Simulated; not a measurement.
# Deformation potentials of HfSiO4 (Hafnon) by GW

Aim: how the gap of HfSiO4 (Hafnon) follows strain, by a semilocal functional, a hybrid and G0W0.

Calculated with an electronic-structure code; a semilocal functional, HSE06 and G0W0, plane waves, PAW.

Report form: the programs' logs are mostly left out.

## 1. The starting structure

The structure is tetragonal, space group I4_1/amd (No. 141). The conventional cell has a = 6.572 Å, b = 6.572 Å, c = 5.963 Å, α = 90.00°, β = 90.00°, γ = 90.00°. Nearest to Hf lie 8 O at 2.11 to 2.26 Å. Nearest to Si lie 4 O at 1.62 Å. Nearest to O lie 1 Si at 1.62 Å and 2 Hf at 2.11 to 2.26 Å. Farther neighbours and most contacts between anions are not listed.

Coordinates:

```cif
data_structure
_symmetry_space_group_name_H-M 'P 1'
_symmetry_Int_Tables_number 1
_cell_length_a 5.5217
_cell_length_b 5.5217
_cell_length_c 5.5217
_cell_angle_alpha 106.953
_cell_angle_beta 106.953
_cell_angle_gamma 114.635
_cell_volume 128.80
loop_
_atom_site_label
_atom_site_type_symbol
_atom_site_fract_x
_atom_site_fract_y
_atom_site_fract_z
_atom_site_occupancy
Hf1 Hf 0.75000 0.25000 0.50000 1
Hf2 Hf 0.00000 0.00000 0.00000 1
Si3 Si 0.25000 0.75000 0.50000 1
Si4 Si 0.50000 0.50000 0.00000 1
O5 O 0.13530 0.31980 0.81550 1
O6 O 0.06980 0.75430 0.68450 1
O7 O 0.50430 0.31980 0.18450 1
O8 O 0.06980 0.38530 0.31550 1
O9 O 0.61470 0.93020 0.68450 1
O10 O 0.68020 0.86470 0.18450 1
O11 O 0.24570 0.93020 0.31550 1
O12 O 0.68020 0.49570 0.81550 1
```

The start is a cell from the Crystallography Open Database. Spin-orbit coupling is left out unless a step names it.

## 2. Unstrained: relaxing the ions

A relaxation at this level of theory: leftover forces would pass straight into the levels.

This step: DFT, PBE, plane waves, PAW; PAW set soft_1.

input.yaml

```yaml
crystal:
  lattice:
    - [-3.28625, 3.28625, 2.9816]
    - [3.28625, -3.28625, 2.9816]
    - [3.28625, 3.28625, -2.9816]
  atoms:
    - { symbol: Hf, position: [0.75, 0.25, 0.5] }
    - { symbol: Hf, position: [0.0, 0.0, 0.0] }
    - { symbol: Si, position: [0.25, 0.75, 0.5] }
    - { symbol: Si, position: [0.5, 0.5, 0.0] }
    - { symbol: O, position: [0.1353, 0.3198, 0.8155] }
    - { symbol: O, position: [0.0698, 0.7543, 0.6845] }
    - { symbol: O, position: [0.5043, 0.3198, 0.1845] }
    - { symbol: O, position: [0.0698, 0.3853, 0.3155] }
    - { symbol: O, position: [0.6147, 0.9302, 0.6845] }
    - { symbol: O, position: [0.6802, 0.8647, 0.1845] }
    - { symbol: O, position: [0.2457, 0.9302, 0.3155] }
    - { symbol: O, position: [0.6802, 0.4957, 0.8155] }
kpoints:
  mp_grid: { grid: [4, 4, 4] }
hamiltonian:
  xc: pbe
  pseudopotentials: { kind: paw, paw: { folder: soft_1 } }
scf:
  occupations: { method: fermi_dirac, width: 0.02 }
relax:
  f_tol: 0.01
```

Started as:

```console
dft run input.yaml --threads 2 --pin off --max-ram 73728MiB --backend cuda --events-out ev --progress --plain --runs-dir out --devices 1 --max-vram 13GiB
```

Wall time 11 s (1 × NVIDIA H100 80GB HBM3 (shared by 6 runs) with 2 threads of AMD EPYC 7R13 (Zen 3), shared host); peak memory 0.99 GiB; 8.3 s of CPU time.

The steps of the relaxation:

```
step  energy less that of the first step (eV)  largest force component (eV/Å)
   1                                   0.0000                          0.2772
   2                                  -0.0069                          0.1132
   3                                  -0.0082                          0.0005
   4                                  -0.0082                          0.0007
```

The run keeps the 16 symmetry operations that it works with, so distortions that break them were not tested.

## 3. Unstrained: PBE

input.yaml

```yaml
crystal:
  lattice:
    - [-3.28625, 3.28625, 2.9816]
    - [3.28625, -3.28625, 2.9816]
    - [3.28625, 3.28625, -2.9816]
  atoms:
    - { symbol: Hf, position: [0.75, 0.25, 0.5] }
    - { symbol: Hf, position: [0.0, 0.0, 0.0] }
    - { symbol: Si, position: [0.25, 0.75, 0.5] }
    - { symbol: Si, position: [0.5, 0.5, 0.0] }
    - { symbol: O, position: [0.1339808991, 0.3192648318, 0.8147160673] }
    - { symbol: O, position: [0.0692648318, 0.7545487645, 0.6852839327] }
    - { symbol: O, position: [0.5045487645, 0.3192648318, 0.1852839327] }
    - { symbol: O, position: [0.0692648318, 0.3839808991, 0.3147160673] }
    - { symbol: O, position: [0.6160191009, 0.9307351682, 0.6852839327] }
    - { symbol: O, position: [0.6807351682, 0.8660191009, 0.1852839327] }
    - { symbol: O, position: [0.2454512355, 0.9307351682, 0.3147160673] }
    - { symbol: O, position: [0.6807351682, 0.4954512355, 0.8147160673] }
kpoints:
  mp_grid: { grid: [6, 6, 6] }
  band_path:
    path:
      - [0.0, 0.0, 0.0]
      - [0.0, 0.0, 0.5]
      - [-0.5, 0.5, 0.5]
      - [0.4557963, 0.4557963, -0.4557963]
      - [-0.4557963, 0.5442037, 0.4557963]
      - [0.25, 0.25, 0.25]
      - [0.0, 0.5, 0.0]
      - [0.04557963, 0.04557963, -0.04557963]
      - [0.2, 0.3, 0.2]
      - [0.1666666667, 0.1666666667, 0.1666666667]
    npoints: 1
hamiltonian:
  xc: pbe
  pseudopotentials: { kind: paw, paw: { folder: soft_1 } }
scf:
  occupations: { method: fermi_dirac, width: 0.02 }
  n_extra_bands: 8
output:
  eigenvalues: true
  forces: true
  stress: true
  write_density: true
  write_potential: true
  elf: true
  volumetric_format: npy
```

Run time: 7.1 s. Hardware: 1 × NVIDIA H100 80GB HBM3 (shared by 6 runs) with 2 threads; peak memory 1 GiB; 5.6 s of CPU time.

This step gave:

```
pressure             : 7.096 GPa
gap                  : 5.479 eV
valence top at       : k = (0.046, 0.046, -0.046)
conduction bottom at : k = (0.200, 0.300, 0.200)
least direct gap     : 5.844 eV
```

The gap is indirect, with the least direct gap 0.37 eV higher. The pressure of 7 GPa says that this functional would expand the cell; it is kept.

## 4. Unstrained: G0W0

Now the one-shot GW correction: screening in the RPA, then the self-energy of the levels asked for. This step takes PAW set soft_1 files.

This step: G0W0 on PBE, plane waves, PAW; PAW set soft_1.

input.yaml, the sections that differ from step 3:

```yaml
kpoints:
  mp_grid: { grid: [4, 4, 4] }
scf:
  occupations: { method: fixed }
gw:
  n_empty_bands: 484
  ecut_chi: 140
  qp_bands: [v4, c4]
  qp_kpoints: band_edges
  screening: { model: contour_deformation }
# crystal, hamiltonian: as in step 3
# output: removed
```

Elapsed: 35 s, on 1 × NVIDIA H100 80GB HBM3 (shared by 6 runs) with 2 threads; peak memory 2 GiB; 52 s of CPU time.

Numbers from this step:

```yaml
bands_summed: 538
rpa_eps_infinity_on_this_mesh_eigenvalues: 3.698, 3.698, 3.896
plane_waves_in_the_screening_matrix: 513
q_points_in_the_mesh: 64
g0w0_gap_on_the_mesh: 7.530 eV
k_of_the_valence_top: 0, 0, 0
k_of_the_conduction_bottom: 0, 0, -0.5
starting_gap_on_the_mesh: 5.497 eV
z_at_the_valence_top: 0.7765
z_at_the_conduction_bottom: 0.8234
least_direct_g0w0_gap_on_the_computed_points: 8.020 eV
```

The gap on the mesh goes from 5.50 eV to 7.53 eV, a correction of +2.03 eV. Between the two edge states, bare exchange in place of the xc potential would open the gap by 11.42 eV, and correlation takes back 9.39 eV.

## 5. Unstrained: HSE06

The screened hybrid is the usual rung above semilocal functionals: a quarter of exact exchange, cut off beyond a few ångström.

This step: DFT, HSE06, plane waves, PAW; PAW set soft_1.

Edit input.yaml of step 4 so:

```diff
@@ -20,4 +20,17 @@
   mp_grid: { grid: [4, 4, 4] }
+  band_path:
+    path:
+      - [0.0, 0.0, 0.0]
+      - [0.0, 0.0, 0.5]
+      - [-0.5, 0.5, 0.5]
+      - [0.4557963, 0.4557963, -0.4557963]
+      - [-0.4557963, 0.5442037, 0.4557963]
+      - [0.25, 0.25, 0.25]
+      - [0.0, 0.5, 0.0]
+      - [0.04557963, 0.04557963, -0.04557963]
+      - [0.2, 0.3, 0.2]
+      - [0.1666666667, 0.1666666667, 0.1666666667]
+    npoints: 1
 hamiltonian:
-  xc: pbe
+  xc: hse06
   pseudopotentials: { kind: paw, paw: { folder: soft_1 } }
@@ -25,7 +38,4 @@
   occupations: { method: fixed }
-gw:
-  n_empty_bands: 484
-  ecut_chi: 140
-  qp_bands: [v4, c4]
-  qp_kpoints: band_edges
-  screening: { model: contour_deformation }
+  n_extra_bands: 8
+output:
+  eigenvalues: true
```

It took 47 s on 1 × NVIDIA H100 80GB HBM3 (shared by 6 runs) with 2 threads; peak memory 1.6 GiB.

This step gave:

```
gap                     : 7.299 eV
valence top at          : k = (0.046, 0.046, -0.046)
conduction bottom at    : k = (0.200, 0.300, 0.200)
least direct gap        : 7.701 eV
exact-exchange fraction : 0.25
```

The gap stands +1.82 eV against PBE.

## 6. Hydrostatic +3.0 %: relaxing the ions

This step: DFT, PBE, plane waves, PAW; PAW set soft_1.

The cell differs from the one that the last finished run ended in (a 5.522 → 5.687 Å, b 5.522 → 5.687 Å, c 5.522 → 5.687 Å).

input.yaml

```yaml
crystal:
  lattice:
    - [-3.3848375, 3.3848375, 3.071048]
    - [3.3848375, -3.3848375, 3.071048]
    - [3.3848375, 3.3848375, -3.071048]
  atoms:
    - { symbol: Hf, position: [0.75, 0.25, 0.5] }
    - { symbol: Hf, position: [0.0, 0.0, 0.0] }
    - { symbol: Si, position: [0.25, 0.75, 0.5] }
    - { symbol: Si, position: [0.5, 0.5, 0.0] }
    - { symbol: O, position: [0.1339808991, 0.3192648318, 0.8147160673] }
    - { symbol: O, position: [0.0692648318, 0.7545487645, 0.6852839327] }
    - { symbol: O, position: [0.5045487645, 0.3192648318, 0.1852839327] }
    - { symbol: O, position: [0.0692648318, 0.3839808991, 0.3147160673] }
    - { symbol: O, position: [0.6160191009, 0.9307351682, 0.6852839327] }
    - { symbol: O, position: [0.6807351682, 0.8660191009, 0.1852839327] }
    - { symbol: O, position: [0.2454512355, 0.9307351682, 0.3147160673] }
    - { symbol: O, position: [0.6807351682, 0.4954512355, 0.8147160673] }
kpoints:
  mp_grid: { grid: [4, 4, 4] }
hamiltonian:
  xc: pbe
  pseudopotentials: { kind: paw, paw: { folder: soft_1 } }
scf:
  occupations: { method: fermi_dirac, width: 0.02 }
relax:
  f_tol: 0.01
```

Elapsed: 12 s, on 1 × NVIDIA H100 80GB HBM3 (shared by 6 runs) with 2 threads; peak memory 1 GiB.

The steps of the relaxation:

```
step  energy less that of the first step (eV)  largest force component (eV/Å)
   1                                   0.0000                          0.6003
   2                                  -0.0372                          0.2766
   3                                  -0.0476                          0.0163
   4                                  -0.0476                          0.0199
   5                                  -0.0476                          0.0161
   6                                  -0.0476                          0.0199
   7                                  -0.0477                          0.0031
```

Relaxation steps 4, 6 were tried and not accepted.

The run keeps the 16 symmetry operations that it works with, so distortions that break them were not tested.

The atoms that moved most (Å):

```
atom      dx      dy      dz  length
  O8   0.022   0.000  -0.005   0.022
  O5   0.000   0.022  -0.005   0.022
 O11   0.000   0.022   0.005   0.022
  O7   0.000  -0.022  -0.005   0.022
 O10  -0.022   0.000   0.005   0.022
 O12   0.022   0.000   0.005   0.022
  O9   0.000  -0.022   0.005   0.022
  O6  -0.022   0.000  -0.005   0.022
```

Final coordinates:

```cif
data_structure
_symmetry_space_group_name_H-M 'P 1'
_symmetry_Int_Tables_number 1
_cell_length_a 5.6873
_cell_length_b 5.6873
_cell_length_c 5.6873
_cell_angle_alpha 106.953
_cell_angle_beta 106.953
_cell_angle_gamma 114.635
_cell_volume 140.74
loop_
_atom_site_label
_atom_site_type_symbol
_atom_site_fract_x
_atom_site_fract_y
_atom_site_fract_z
_atom_site_occupancy
Hf1 Hf 0.75000 0.25000 0.50000 1
Hf2 Hf 0.00000 0.00000 0.00000 1
Si3 Si 0.25000 0.75000 0.50000 1
Si4 Si 0.50000 0.50000 0.00000 1
O5 O 0.13643 0.31852 0.81791 1
O6 O 0.06852 0.75061 0.68209 1
O7 O 0.50061 0.31852 0.18209 1
O8 O 0.06852 0.38643 0.31791 1
O9 O 0.61357 0.93148 0.68209 1
O10 O 0.68148 0.86357 0.18209 1
O11 O 0.24939 0.93148 0.31791 1
O12 O 0.68148 0.49939 0.81791 1
```

## 7. Hydrostatic +3.0 %: PBE

input.yaml

```yaml
crystal:
  lattice:
    - [-3.3848375, 3.3848375, 3.071048]
    - [3.3848375, -3.3848375, 3.071048]
    - [3.3848375, 3.3848375, -3.071048]
  atoms:
    - { symbol: Hf, position: [0.75, 0.25, 0.5] }
    - { symbol: Hf, position: [0.0, 0.0, 0.0] }
    - { symbol: Si, position: [0.25, 0.75, 0.5] }
    - { symbol: Si, position: [0.5, 0.5, 0.0] }
    - { symbol: O, position: [0.1364305932, 0.3185226717, 0.8179079214] }
    - { symbol: O, position: [0.0685226717, 0.7506147503, 0.6820920786] }
    - { symbol: O, position: [0.5006147503, 0.3185226717, 0.1820920786] }
    - { symbol: O, position: [0.0685226717, 0.3864305932, 0.3179079214] }
    - { symbol: O, position: [0.6135694068, 0.9314773283, 0.6820920786] }
    - { symbol: O, position: [0.6814773283, 0.8635694068, 0.1820920786] }
    - { symbol: O, position: [0.2493852497, 0.9314773283, 0.3179079214] }
    - { symbol: O, position: [0.6814773283, 0.4993852497, 0.8179079214] }
kpoints:
  mp_grid: { grid: [6, 6, 6] }
  band_path:
    path:
      - [0.0, 0.0, 0.0]
      - [0.0, 0.0, 0.5]
      - [-0.5, 0.5, 0.5]
      - [0.4557963, 0.4557963, -0.4557963]
      - [-0.4557963, 0.5442037, 0.4557963]
      - [0.25, 0.25, 0.25]
      - [0.0, 0.5, 0.0]
      - [0.04557963, 0.04557963, -0.04557963]
      - [0.2, 0.3, 0.2]
      - [0.1666666667, 0.1666666667, 0.1666666667]
    npoints: 1
hamiltonian:
  xc: pbe
  pseudopotentials: { kind: paw, paw: { folder: soft_1 } }
scf:
  occupations: { method: fermi_dirac, width: 0.02 }
  n_extra_bands: 8
output:
  eigenvalues: true
  forces: true
  stress: true
```

It took 6.1 s on 1 × NVIDIA H100 80GB HBM3 (shared by 6 runs) with 2 threads; peak memory 0.96 GiB.

This step gave:

- pressure: -11.05 GPa
- gap: 4.997 eV
- valence top at: k = (0.046, 0.046, -0.046)
- conduction bottom at: k = (0.200, 0.300, 0.200)
- least direct gap: 5.289 eV

The gap is indirect, with the least direct gap 0.29 eV higher. The pressure of -11 GPa says that this functional would shrink the cell; it is kept.

## 8. Hydrostatic +3.0 %: G0W0

This step: G0W0 on PBE, plane waves, PAW; PAW set soft_1.

input.yaml, the sections that differ from step 7:

```yaml
kpoints:
  mp_grid: { grid: [4, 4, 4] }
scf:
  occupations: { method: fixed }
gw:
  n_empty_bands: 484
  ecut_chi: 140
  qp_bands: [v4, c4]
  qp_kpoints: band_edges
  screening: { model: contour_deformation }
# crystal, hamiltonian: as in step 7
# output: removed
```

Elapsed: 34 s, on 1 × NVIDIA H100 80GB HBM3 (shared by 6 runs) with 2 threads; peak memory 2.1 GiB.

This step gave:

```yaml
bands_summed: 538
rpa_eps_infinity_on_this_mesh_eigenvalues: 3.715, 3.715, 3.997
plane_waves_in_the_screening_matrix: 537
g0w0_gap_on_the_mesh: 6.969 eV
k_of_the_valence_top: 0, 0, 0
k_of_the_conduction_bottom: 0, 0, -0.5
starting_gap_on_the_mesh: 5.017 eV
least_direct_g0w0_gap_on_the_computed_points: 7.313 eV
```

The gap on the mesh goes from 5.02 eV to 6.97 eV, a correction of +1.95 eV. Between the two edge states, bare exchange in place of the xc potential would open the gap by 11.46 eV, and correlation takes back 9.51 eV. The start differs from the 5.00 eV found before because this mesh misses an edge.

## 9. Hydrostatic +3.0 %: HSE06

This step: DFT, HSE06, plane waves, PAW; PAW set soft_1.

Edit input.yaml of step 8 so:

```diff
@@ -20,4 +20,17 @@
   mp_grid: { grid: [4, 4, 4] }
+  band_path:
+    path:
+      - [0.0, 0.0, 0.0]
+      - [0.0, 0.0, 0.5]
+      - [-0.5, 0.5, 0.5]
+      - [0.4557963, 0.4557963, -0.4557963]
+      - [-0.4557963, 0.5442037, 0.4557963]
+      - [0.25, 0.25, 0.25]
+      - [0.0, 0.5, 0.0]
+      - [0.04557963, 0.04557963, -0.04557963]
+      - [0.2, 0.3, 0.2]
+      - [0.1666666667, 0.1666666667, 0.1666666667]
+    npoints: 1
 hamiltonian:
-  xc: pbe
+  xc: hse06
   pseudopotentials: { kind: paw, paw: { folder: soft_1 } }
@@ -25,7 +38,4 @@
   occupations: { method: fixed }
-gw:
-  n_empty_bands: 484
-  ecut_chi: 140
-  qp_bands: [v4, c4]
-  qp_kpoints: band_edges
-  screening: { model: contour_deformation }
+  n_extra_bands: 8
+output:
+  eigenvalues: true
```

Elapsed: 48 s, on 1 × NVIDIA H100 80GB HBM3 (shared by 6 runs) with 2 threads; peak memory 1.6 GiB.

Numbers from this step:

| Quantity | Value |
| --- | --- |
| gap | 6.786 eV |
| valence top at | k = (0.046, 0.046, -0.046) |
| conduction bottom at | k = (0.200, 0.300, 0.200) |
| least direct gap | 7.119 eV |

The gap stands +1.79 eV against PBE.

## 10. Hydrostatic +2.0 %: relaxing the ions

This step: DFT, PBE, plane waves, PAW; PAW set soft_1.

The cell differs from the one that the last finished run ended in (a 5.687 → 5.632 Å, b 5.687 → 5.632 Å, c 5.687 → 5.632 Å).

input.yaml

```yaml
crystal:
  lattice:
    - [-3.351975, 3.351975, 3.041232]
    - [3.351975, -3.351975, 3.041232]
    - [3.351975, 3.351975, -3.041232]
  atoms:
    - { symbol: Hf, position: [0.75, 0.25, 0.5] }
    - { symbol: Hf, position: [0.0, 0.0, 0.0] }
    - { symbol: Si, position: [0.25, 0.75, 0.5] }
    - { symbol: Si, position: [0.5, 0.5, 0.0] }
    - { symbol: O, position: [0.1339808991, 0.3192648318, 0.8147160673] }
    - { symbol: O, position: [0.0692648318, 0.7545487645, 0.6852839327] }
    - { symbol: O, position: [0.5045487645, 0.3192648318, 0.1852839327] }
    - { symbol: O, position: [0.0692648318, 0.3839808991, 0.3147160673] }
    - { symbol: O, position: [0.6160191009, 0.9307351682, 0.6852839327] }
    - { symbol: O, position: [0.6807351682, 0.8660191009, 0.1852839327] }
    - { symbol: O, position: [0.2454512355, 0.9307351682, 0.3147160673] }
    - { symbol: O, position: [0.6807351682, 0.4954512355, 0.8147160673] }
kpoints:
  mp_grid: { grid: [4, 4, 4] }
hamiltonian:
  xc: pbe
  pseudopotentials: { kind: paw, paw: { folder: soft_1 } }
scf:
  occupations: { method: fermi_dirac, width: 0.02 }
relax:
  f_tol: 0.01
```

The job ended after 5.9 s (1 × NVIDIA H100 80GB HBM3 (shared by 6 runs) with 2 threads; peak memory 1 GiB).

Relaxation path:

```
step  energy less that of the first step (eV)  largest force component (eV/Å)
   1                                   0.0000                          0.4163
   2                                  -0.0165                          0.1885
   3                                  -0.0210                          0.0144
   4                                  -0.0210                          0.0055
```

The run keeps the 16 symmetry operations that it works with, so distortions that break them were not tested.

The atoms that moved most (Å):

```
atom      dx      dy      dz  length
  O8   0.014   0.000  -0.003   0.014
 O11   0.000   0.014   0.003   0.014
 O10  -0.014   0.000   0.003   0.014
  O7   0.000  -0.014  -0.003   0.014
  O5   0.000   0.014  -0.003   0.014
  O6  -0.014   0.000  -0.003   0.014
 O12   0.014   0.000   0.003   0.014
  O9   0.000  -0.014   0.003   0.014
```

(Part 1 of 3 ends here.)

[Paths, hosts, dates, memory and timing lines, banners, echoed tables and standing remarks are left out of the program output.]

[Logs are printed without paths, hosts, clocks, repeated set-up lines and the standing remarks that a program may print on its own settings, such as how far it seeks lower states.]

[Runs of the session that timed out or met a known fault of the program may be left out.]

[Cells called generated may have been cut or substituted from an entry of the Crystallography Open Database or the Materials Project.]

[Hosts, paths, dates, database ids (printed as entryN), source tags and the programs' standing remarks are cut or masked in the printed files.]
